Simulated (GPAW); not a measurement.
# BN (R3m): G0W0 with GPAW, start to end

Aim: the G0W0 gap of BN (R3m) on LDA, step by step.

Calculated with GPAW 26.7.0; LDA and many-body steps on it, plane waves.

## (1) The starting structure

The structure is trigonal, space group R3m (No. 160). Conventional cell: a = 2.502 Å, b = 2.502 Å, c = 10.119 Å, α = 90.00°, β = 90.00°, γ = 120.00°. Nearest to B lie 3 N at 1.44 Å. Nearest to N lie 3 B at 1.44 Å. Farther neighbours and most contacts between anions are not listed.

As a file:

```cif
data_structure
_symmetry_space_group_name_H-M 'P 1'
_symmetry_Int_Tables_number 1
_cell_length_a 3.6693
_cell_length_b 3.6693
_cell_length_c 3.6693
_cell_angle_alpha 39.872
_cell_angle_beta 39.872
_cell_angle_gamma 39.872
_cell_volume 18.29
loop_
_atom_site_label
_atom_site_type_symbol
_atom_site_fract_x
_atom_site_fract_y
_atom_site_fract_z
_atom_site_occupancy
B1 B 0.99967 0.99967 0.99967 1
N2 N 0.33276 0.33276 0.33276 1
```

The cell and positions are those that the Materials Project relaxed with its own functionals (PBE, PBE+U or r2SCAN), kept fixed. This is not the form that BN usually takes at ambient conditions.

## (2) Ground state

This step: GPAW 26.7.0; DFT, LDA, plane waves, PAW.

The ground-state density comes first.

run.py reads:

```python
import json
import numpy as np
from gpaw.mpi import world
from ase import Atoms
from gpaw import GPAW, PW, FermiDirac

atoms = Atoms(['B', 'N'],
    cell=[[1.2511217832, 0.7223354983, 3.3729344033],
      [-1.2511217832, 0.7223354983, 3.3729344033],
      [0.0000000000, -1.4446709967, 3.3729344033]],
    scaled_positions=[[0.9996712000, 0.9996712000, 0.9996712000],
      [0.3327618000, 0.3327618000, 0.3327618000]],
    pbc=(True, True, True))
calc = GPAW(mode=PW(600),
    xc='LDA',
    kpts={'size': (10, 10, 10), 'gamma': True},
    occupations=FermiDirac(0.001),
    nbands=-7,
    convergence={'density': 1e-6, 'bands': -3},
    maxiter=100,
    txt='gs.txt')
atoms.calc = calc
res = {'energy': atoms.get_potential_energy()}
kpts = calc.get_ibz_k_points()
res['kpts'] = kpts
res['eigenvalues'] = [calc.get_eigenvalues(kpt=k) for k in range(len(kpts))]
res['n_electrons'] = calc.get_number_of_electrons()
calc.write('gs.gpw')

if world.rank == 0:
    with open('result.json', 'w') as f:
        json.dump(res, f, default=lambda x: x.tolist())
```

Launch:

```bash
$ mpirun -n 4 gpaw python run.py
```

Output:

```text
__  _  _
 | _ |_)|_||  |
 |__||  | ||/\| - 26.7.0

Input parameters:
  mode=PW(ecut=600.0),
  convergence={'density': 1e-06, 'bands': -3},
  kpts=MonkhorstPack(size=(10, 10, 10), gamma=True),
  maxiter=100,
  nbands=-7,
  occupations=Occupations(name='fermi-dirac', width=0.001, fixmagmom=False),
  xc=XC(name='LDA')
  [... matrices ...]
Diagonalizing LCAO Hamiltonian
Converting LCAO to pw mode

       B

       N

Atoms  # Å, Bohr magnetons
|   | symbol |         x |         y |         z |    initial magnetic moments |
| 0 |      B | -0.000000 | -0.000000 | 10.115476 | ( 0.0000,  0.0000,  0.0000) |
| 1 |      N |  0.000000 | -0.000000 |  3.367151 | ( 0.0000,  0.0000,  0.0000) |

Unit cell  # Å
| periodic |         x |         y |        z |  lengths |    angles |
|      yes |  1.251122 |  0.722335 | 3.372934 | 3.669300 | 39.871987 |
|      yes | -1.251122 |  0.722335 | 3.372934 | 3.669300 | 39.871987 |
|      yes |  0.000000 | -1.444671 | 3.372934 | 3.669300 | 39.871987 |

Number of symmetries: 6
Symmetry operations  # r_c * U_cc + t_c -> r_c
|   | kind |            matrix            |
| 0 |  E   |  1, 0, 0,  0, 1, 0,  0, 0, 1 |
| 1 |  σ   |  1, 0, 0,  0, 0, 1,  0, 1, 0 |
| 2 |  σ   |  0, 1, 0,  1, 0, 0,  0, 0, 1 |
| 3 |  C3  |  0, 1, 0,  0, 0, 1,  1, 0, 0 |
| 4 |  C3  |  0, 0, 1,  1, 0, 0,  0, 1, 0 |
| 5 |  σ   |  0, 0, 1,  0, 1, 0,  1, 0, 0 |

BZ-sampling:
  Number of BZ points: 1000
  Number of IBZ points: 116

  Monkhorst-Pack size: [10, 10, 10]
  Monkhorst-Pack shift: [0.05, 0.05, 0.05]

K-points  # in reciprocal-cell coordinates
|     |                                coordinates |     weight |
|   0 | (  0.00000000,   0.00000000,   0.00000000) | 0.00100000 |
|   1 | (  0.10000000,   0.00000000,  -0.10000000) | 0.00600000 |
|   2 | (  0.10000000,   0.00000000,   0.00000000) | 0.00600000 |
|   3 | (  0.10000000,   0.10000000,  -0.10000000) | 0.00600000 |
|   4 | (  0.10000000,   0.10000000,   0.00000000) | 0.00600000 |
|   5 | (  0.10000000,   0.10000000,   0.10000000) | 0.00200000 |
|   6 | (  0.20000000,  -0.10000000,  -0.10000000) | 0.00600000 |
|   7 | (  0.20000000,   0.00000000,  -0.20000000) | 0.00600000 |
|   8 | (  0.20000000,   0.00000000,  -0.10000000) | 0.01200000 |
|   9 | (  0.20000000,   0.00000000,   0.00000000) | 0.00600000 |
| ... |                                            |            |
| 115 | (  0.50000000,   0.50000000,   0.50000000) | 0.00100000 |

Plane wave coefficients: 624
Cutoff: 600.0 eV

Spin-components: 1 (collinear spins)
Bands:           11
Projectors:      10
Spin-degeneracy: 2
Datatype:        complex128

  Storage: CPU
  Wave functions: 12_147_520 bytes (3_036_880 per core)
  Projectors: 23_190_720 bytes (5_797_680 per core)
  [... matrices ...]
Parallelization:
  kpt:    4
  domain: 1
  band:   1

Density:
  Valence electrons: 8.0
  Components: 1
  Grid points: [21 21 21]
  Charge: 0.0  # |e|

Potential:
  Grid points: [21 21 21]

species:
  B:
    name:    Boron
    Z:       5.0
    valence: 3
    core:    2
    charge:  0.0  # [|e|]
    compensation charges:
      type: gauss
      rc: 0.20  # [Å]
      lmax: 2
    cutoffs:
      filter: 1.14  # [Å]
      core: 1.42  # [Å]
    projectors
    | kind |    occ | energy [eV] | rcut [Å] |
    |   2s |  2.000 |      -9.383 |    0.635 |
    |   2p |  1.000 |      -3.714 |    0.635 |
    |    s |        |      17.828 |    0.635 |
    |    p |        |      23.498 |    0.635 |
    |    d |        |       0.000 |    0.635 |

    Using partial waves for B as LCAO basis

  N:
    name:    Nitrogen
    Z:       7.0
    valence: 5
    core:    2
    charge:  0.0  # [|e|]
    compensation charges:
      type: gauss
      rc: 0.18  # [Å]
      lmax: 2
    cutoffs:
      filter: 1.11  # [Å]
      core: 0.96  # [Å]
    projectors
    | kind |    occ | energy [eV] | rcut [Å] |
    |   2s |  2.000 |     -18.420 |    0.603 |
    |   2p |  3.000 |      -7.237 |    0.529 |
    |    s |        |       8.791 |    0.603 |
    |    p |        |      19.974 |    0.529 |
    |    d |        |       0.000 |    0.577 |

    Using partial waves for N as LCAO basis

Reference energy: -2133.488728  # eV

eigensolver:
  PPCG
  Converge bands: -3
  niter=2

density mixing:
  MSR1-Mixer
  Pratt-step length: 0.05
  Maximum mixing coefficient: 0.75
  Old densities: 10
  SVD Regularization: 0.005
  Good broyden scale: 1.0
  Trust region scale: 1.0
  Backstep threshold: 4.0
  History deletion threshold: 6.0
  Fourier metric: weight=20.0, sigma=0.015

occupation numbers:
  Fermi-Dirac:
    width: 0.0010  # eV

poisson solver:
  ecut: 4800.0  # eV

xc functional:
  name: None

Initialization done in: 1.029 s

convergence criteria:
- Maximum integral of absolute [dens]ity change: 1e-06 electrons / valence electron
- Maximum [total energy] change in last 3 cyles: 0.0005 eV / valence electron
- Maximum integral of absolute [eigenst]ate change: 4e-08 eV^2 / valence electron
maximum number of iterations: 100

SCF iterations
|iter     |     time |      energy | eigst |  dens |
|iter:   1|  |  -20.870536 | +1.47 |       |
|iter:   2|  |  -20.534546 | +0.53 | -0.64 |
|iter:   3|  |  -19.206885 | -0.51 | -0.69 |
|iter:   4|  |  -19.172367 | -2.05 | -1.34 |
|iter:   5|  |  -19.168726 | -2.85 | -1.74 |
|iter:   6|  |  -19.168652c| -4.06 | -2.34 |
|iter:   7|  |  -19.168652c| -6.03 | -3.53 |
|iter:   8|  |  -19.168652c| -7.48c| -4.12 |
|iter:   9|  |  -19.168652c| -8.34c| -5.46 |
|iter:  10|  |  -19.168652c| -9.20c| -6.14c|

Converged in 10 steps
SCF loop duration: 4.866 s (0.487 s/step)
Energy contributions relative to reference atoms: (reference = -2133.488728)
  [... matrices ...]
Energy contributions:
  Kinetic:          16.961015
  Coulomb:         -16.928514
  Zero:             -0.004021
  External:          0.000000
  Xc:              -19.197131
  Entropy:          -0.000000
  Spinorbit:         0.000000
  ----------------------------
  Free energy:     -19.168652
  Extrapolated:    -19.168652

dipole moment: (0.000000, -0.000000, 13.603131)  # |e|*Ang

Fermi level: 4.432
Eigenvalues  # (at kpt = [0.000, 0.000, 0.000])
| band index |      eig [eV] | occ [0-2] |
|          0 |       -14.007 |     2.000 |
|          1 |        -0.622 |     2.000 |
|          2 |         2.299 |     2.000 |
|          3 |         2.299 |     2.000 |
|          4 |         8.429 |     0.000 |
|          5 |        15.162 |     0.000 |
|          6 |        15.162 |     0.000 |
|          7 |        16.568 |     0.000 |
|          8 |        18.376 |     0.000 |
|          9 |        29.239 |     0.000 |
|         10 |        31.028 |     0.000 |

Gap: 4.058 eV
Transition (v -> c):
  (s=0, k=22, n=3, [0.30, 0.00, -0.30]) -> (s=0, k=110, n=4, [0.50, 0.50, 0.00])
Direct/indirect transitions are different
Direct gap: 4.749 eV
Transition at: (s=0, k=22, n=3, [0.30, 0.00, -0.30])
# Writing to gs.gpw (mode='')
  [... matrices ...]
```

The job ended after 7.4 s (4 MPI ranks of Arm Neoverse V2, shared host; peak memory 0.63 GiB).

Numbers from this step:

- total energy: -19.17 eV
- gap: 4.058 eV
- k of the valence top: 0.3, 0, -0.3
- k of the conduction bottom: 0.5, 0.5, 0
- least direct gap: 4.749 eV

The gap is indirect, with the least direct gap 0.69 eV higher.

## (3) Bands along the symmetry lines

The cheap functional maps the bands first; the places of the edges decide which points the dearer methods must see.

run.py reads:

```python
import json
import numpy as np
from gpaw.mpi import world
from gpaw import GPAW

path = [[0.000000, 0.000000, 0.000000],
    [-0.062500, -0.062500, -0.062500],
    [-0.125000, -0.125000, -0.125000],
    [-0.187500, -0.187500, -0.187500],
    [-0.250000, -0.250000, -0.250000],
    [-0.312500, -0.312500, -0.312500],
    [-0.375000, -0.375000, -0.375000],
    [-0.437500, -0.437500, -0.437500],
    [-0.500000, -0.500000, -0.500000],
    [-0.500000, -0.462155, -0.537845],
    [-0.500000, -0.424310, -0.575690],
    [-0.500000, -0.386466, -0.613534],
    [-0.500000, -0.348621, -0.651379],
    [-0.500000, -0.310776, -0.689224],
    [-0.500000, -0.272931, -0.727069],
    [-0.500000, -0.235087, -0.764913],
    [-0.500000, -0.197242, -0.802758],
    [-0.197242, 0.197242, -0.500000],
    [-0.172587, 0.172587, -0.500000],
    [-0.147931, 0.147931, -0.500000],
    [-0.123276, 0.123276, -0.500000],
    [-0.098621, 0.098621, -0.500000],
    [-0.073966, 0.073966, -0.500000],
    [-0.049310, 0.049310, -0.500000],
    [-0.024655, 0.024655, -0.500000],
    [0.000000, 0.000000, -0.500000],
    [0.000000, 0.000000, -0.437500],
    [0.000000, 0.000000, -0.375000],
    [0.000000, 0.000000, -0.312500],
    [0.000000, 0.000000, -0.250000],
    [0.000000, 0.000000, -0.187500],
    [0.000000, 0.000000, -0.125000],
    [0.000000, 0.000000, -0.062500],
    [0.000000, 0.000000, 0.000000],
    [0.000000, 0.043578, -0.043578],
    [0.000000, 0.087155, -0.087155],
    [0.000000, 0.130733, -0.130733],
    [0.000000, 0.174310, -0.174310],
    [0.000000, 0.217888, -0.217888],
    [0.000000, 0.261466, -0.261466],
    [0.000000, 0.305043, -0.305043],
    [-0.000000, 0.348621, -0.348621],
    [-0.348621, 0.000000, -0.651379],
    [-0.367543, 0.000000, -0.632457],
    [-0.386466, 0.000000, -0.613534],
    [-0.405388, 0.000000, -0.594612],
    [-0.424310, 0.000000, -0.575690],
    [-0.443233, 0.000000, -0.556767],
    [-0.462155, 0.000000, -0.537845],
    [-0.481078, 0.000000, -0.518922],
    [-0.500000, 0.000000, -0.500000],
    [-0.437500, 0.000000, -0.437500],
    [-0.375000, 0.000000, -0.375000],
    [-0.312500, 0.000000, -0.312500],
    [-0.250000, 0.000000, -0.250000],
    [-0.187500, 0.000000, -0.187500],
    [-0.125000, 0.000000, -0.125000],
    [-0.062500, 0.000000, -0.062500],
    [0.000000, 0.000000, 0.000000]]
calc = GPAW('gs.gpw').fixed_density(kpts=path,
    symmetry='off',
    nbands=14,
    convergence={'bands': 10},
    txt='bands.txt')
res = {}
kpts = calc.get_ibz_k_points()
res['kpts'] = kpts
res['eigenvalues'] = [calc.get_eigenvalues(kpt=k) for k in range(len(kpts))]
res['n_electrons'] = calc.get_number_of_electrons()

if world.rank == 0:
    with open('result.json', 'w') as f:
        json.dump(res, f, default=lambda x: x.tolist())
```

Launch:

```bash
$ mpirun -n 4 gpaw python run.py
```

Output:

```text
Diagonalizing LCAO Hamiltonian
Converting LCAO to pw mode
convergence criteria:
- Maximum integral of absolute [eigenst]ate change: 4e-08 eV^2 / valence electron
maximum number of iterations: 100

SCF iterations
|iter     |     time |      energy | eigst |  dens |
|iter:   1|  |             | +2.17 |       |
|iter:   2|  |             | +0.78 |       |
|iter:   3|  |             | -1.19 |       |
|iter:   4|  |             | -3.05 |       |
|iter:   5|  |             | -4.72 |       |
|iter:   6|  |             | -6.01 |       |
|iter:   7|  |             | -7.39 |       |
|iter:   8|  |             | -8.31c|       |
SCF steps: 8
  __  _  _
 | _ |_)|_||  |
 |__||  | ||/\| - 26.7.0

Input parameters:
  mode=PW(ecut=600.0),
  convergence={'bands': 10},
  gpts=array([21, 21, 21]),
  kpts=KPoints(kpts=array([[ 0.      ,  0.      ,  0.      ],
         [-0.0625  , -0.0625  , -0.0625  ],
         [-0.125   , -0.125   , -0.125   ],
         [-0.1875  , -0.1875  , -0.1875  ],
[...]
[-0.5     , -0.462155, -0.537845],
[...]
[-0.5     , -0.386466, -0.613534],
         [-0.5     , -0.348621, -0.651379],
[...]
[-0.5     , -0.197242, -0.802758],
         [-0.197242,  0.197242, -0.5     ],
         [-0.172587,  0.172587, -0.5     ],
         [-0.147931,  0.147931, -0.5     ],
         [-0.123276,  0.123276, -0.5     ],
         [-0.098621,  0.098621, -0.5     ],
         [-0.073966,  0.073966, -0.5     ],
[...]
[-0.024655,  0.024655, -0.5     ],
         [ 0.      ,  0.      , -0.5     ],
         [ 0.      ,  0.      , -0.4375  ],
         [ 0.      ,  0.      , -0.375   ],
[...]
[ 0.      ,  0.      ,  0.      ],
         [ 0.      ,  0.043578, -0.043578],
         [ 0.      ,  0.087155, -0.087155],
         [ 0.      ,  0.130733, -0.130733],
         [ 0.      ,  0.17431 , -0.17431 ],
         [ 0.      ,  0.217888, -0.217888],
         [ 0.      ,  0.261466, -0.261466],
         [ 0.      ,  0.305043, -0.305043],
         [-0.      ,  0.348621, -0.348621],
         [-0.348621,  0.      , -0.651379],
         [-0.367543,  0.      , -0.632457],
         [-0.386466,  0.      , -0.613534],
         [-0.405388,  0.      , -0.594612],
[...]
[-0.443233,  0.      , -0.556767],
         [-0.462155,  0.      , -0.537845],
         [-0.481078,  0.      , -0.518922],
[...]
[-0.125   ,  0.      , -0.125   ],
         [-0.0625  ,  0.      , -0.0625  ],
         [ 0.      ,  0.      ,  0.      ]])),
  maxiter=100,
  nbands=14,
  occupations=Occupations(name='fermi-dirac', width=0.001, fixmagmom=False),
  parallel={},
  symmetry=Symmetry(point_group=False, time_reversal=False),
  xc=XC(name='LDA')
```

Wall time 4.7 s (4 MPI ranks); peak memory 0.65 GiB.

This step gave:

```
gap                        : 4.040 eV
k of the valence top       : 0, 0.305, -0.305
k of the conduction bottom : -0.5, 0, -0.5
least direct gap           : 4.590 eV
```

The gap is 4.040 eV, −0.018 eV from the run before at this level.

Electronic bands along the path, in eV, zero at the top of the highest filled band; v1 is the highest filled band, c1 the lowest empty one:

```
     point      v4     v3     v2     v1    c1     c2     c3     c4
         Γ  -17.65  -4.26  -1.34  -1.34  4.79  11.52  11.52  12.93
   halfway  -17.51  -5.40  -1.35  -1.35  7.11  11.49  11.49  12.74
         T  -17.37  -6.30  -1.36  -1.36  9.78  11.45  11.45  12.26
   halfway  -16.13  -5.01  -4.48  -3.60  8.37  11.92  13.22  14.49
        H2  -13.87  -8.03  -6.87  -0.44  4.63  12.06  13.83  15.73
jump to H0  -13.87  -8.03  -6.87  -0.44  4.63  12.06  13.83  15.73
   halfway  -14.09  -8.53  -5.85  -0.23  4.93  11.50  13.47  14.15
         L  -14.43  -8.95  -4.13  -0.66  5.08   9.83  12.66  14.63
   halfway  -16.46  -5.10  -2.96  -2.96  6.84   9.53  11.25  15.99
         Γ  -17.65  -4.26  -1.34  -1.34  4.79  11.52  11.52  12.93
   halfway  -15.97  -5.74  -4.11  -2.20  7.52   8.24  12.56  14.99
        S0  -13.81  -8.03  -7.03  -0.17  4.45  11.99  13.58  16.11
jump to S2  -13.81  -8.03  -7.03  -0.17  4.45  11.99  13.58  16.11
   halfway  -14.16  -8.58  -5.33  -0.91  4.21  11.42  13.38  16.64
         F  -14.36  -8.82  -4.19  -1.26  4.04   9.84  13.83  17.14
   halfway  -16.41  -5.06  -3.34  -2.99  7.30   9.51  11.26  15.95
         Γ  -17.65  -4.26  -1.34  -1.34  4.79  11.52  11.52  12.93
```

The electronic bands as a text plot (rows in eV, shown from -8.0 to 10.0 only; labels by their first letter):

```
    9.7 |     ++++           +++  ++       +          +++++++
    8.9 |    +    +             ++            +
    8.2 |   +      +                        ++
    7.4 |           +            +          ++             ++
    6.7 |                       + ++       +  +           +  +
    5.9 |  +         +              +     +              +    +
    5.2 |++           ++   +++++     +++++     +               ++
    4.4 |               +++                     +++++++++
    3.7 |
    2.9 |
    2.1 |
    1.4 |
    0.6 |
   -0.1 |               ****                   ****
   -0.9 |                   ****                   ****
   -1.6 |********     **        *    *****    *        **     ***
   -2.4 |        **  *           *  **    * **           *   **
   -3.1 |                        ***      **              ***
   -3.9 |         ***         ***   *** *** **         ***   ***
   -4.6 |**        **       **         *   *         **         *
   -5.4 |  *      ** *            **        ***            **
   -6.1 |   ******  * **  **     *             *   **     *
   -6.9 |            *  **                    * ***
   -7.6 |             **        *              *         *
         Γ    T        H|H    L        Γ         S|S   F        Γ
```

## (4) Empty states on the mesh, 8×8×8 mesh, 86 bands

The sums over transitions need many empty states on a uniform mesh; this step solves for them.

run.py reads:

```python
import json
import numpy as np
from gpaw.mpi import world
from gpaw import GPAW

calc = GPAW('gs.gpw').fixed_density(kpts={'size': (8, 8, 8), 'gamma': True},
    parallel={'domain': 1, 'band': 1},
    txt='nscf.txt')
calc.diagonalize_full_hamiltonian(nbands=86)
calc.write('full.gpw', mode='all')
res = {}
kpts = calc.get_ibz_k_points()
res['kpts'] = kpts
res['eigenvalues'] = [calc.get_eigenvalues(kpt=k) for k in range(len(kpts))]
res['n_electrons'] = calc.get_number_of_electrons()

if world.rank == 0:
    with open('result.json', 'w') as f:
        json.dump(res, f, default=lambda x: x.tolist())
```

Launch:

```bash
$ mpirun -n 4 gpaw python run.py
```

Output:

```text
Diagonalizing LCAO Hamiltonian
Converting LCAO to pw mode
convergence criteria:
- Maximum integral of absolute [eigenst]ate change: 4e-08 eV^2 / valence electron
maximum number of iterations: 100

SCF iterations
|iter     |     time |      energy | eigst |  dens |
|iter:   1|  |             | +1.67 |       |
|iter:   2|  |             | +0.60 |       |
|iter:   3|  |             | -1.14 |       |
|iter:   4|  |             | -2.69 |       |
|iter:   5|  |             | -4.22 |       |
|iter:   6|  |             | -5.55 |       |
|iter:   7|  |             | -6.83 |       |
|iter:   8|  |             | -7.87c|       |
SCF steps: 8
  __  _  _
 | _ |_)|_||  |
 |__||  | ||/\| - 26.7.0

Input parameters:
  mode=PW(ecut=600.0),
  convergence={'density': 1e-06, 'bands': -3},
  gpts=array([21, 21, 21]),
  kpts=MonkhorstPack(size=(8, 8, 8), gamma=True),
  maxiter=100,
  nbands=11,
  occupations=Occupations(name='fermi-dirac', width=0.001, fixmagmom=False),
  parallel={'domain': 1, 'band': 1},
  xc=XC(name='LDA')
Matrix size: 615x615
# Writing to full.gpw (mode='all')
  [... matrices ...]

timing:  # [seconds]
  Total: 6.086  # ━━━━━━━━━━━━━━━━━━━━━━━━━━━━━━━━━━━━━━━━━━━━━━━━━━━━━━━━━━━
```

It took 11 s on 4 MPI ranks; peak memory 0.84 GiB; 42 s of CPU time.

Numbers from this step:

```yaml
gap: 4.106 eV
k_of_the_valence_top: 0.5, 0.125, -0.125
k_of_the_conduction_bottom: 0.5, 0.5, 0
least_direct_gap: 4.809 eV
k_points_computed: 65
lowest_point_of_the_top_converged_band_above_the_valence_top: 139.7441 eV
```

On this mesh the gap is 4.106 eV. The earlier step found 4.058 eV, so this mesh misses an edge.

(Part 1 of 2 ends here.)

[Paths, hosts, dates, memory and timing lines, banners, echoed tables and standing remarks are left out of the program output.]

[Logs are printed without paths, hosts, clocks, repeated set-up lines and the standing remarks that a program may print on its own settings, such as how far it seeks lower states.]

[Runs of the session that timed out or met a known fault of the program may be left out.]

[Hosts, paths, dates, database ids (printed as entryN), source tags and the programs' standing remarks are cut or masked in the printed files.]
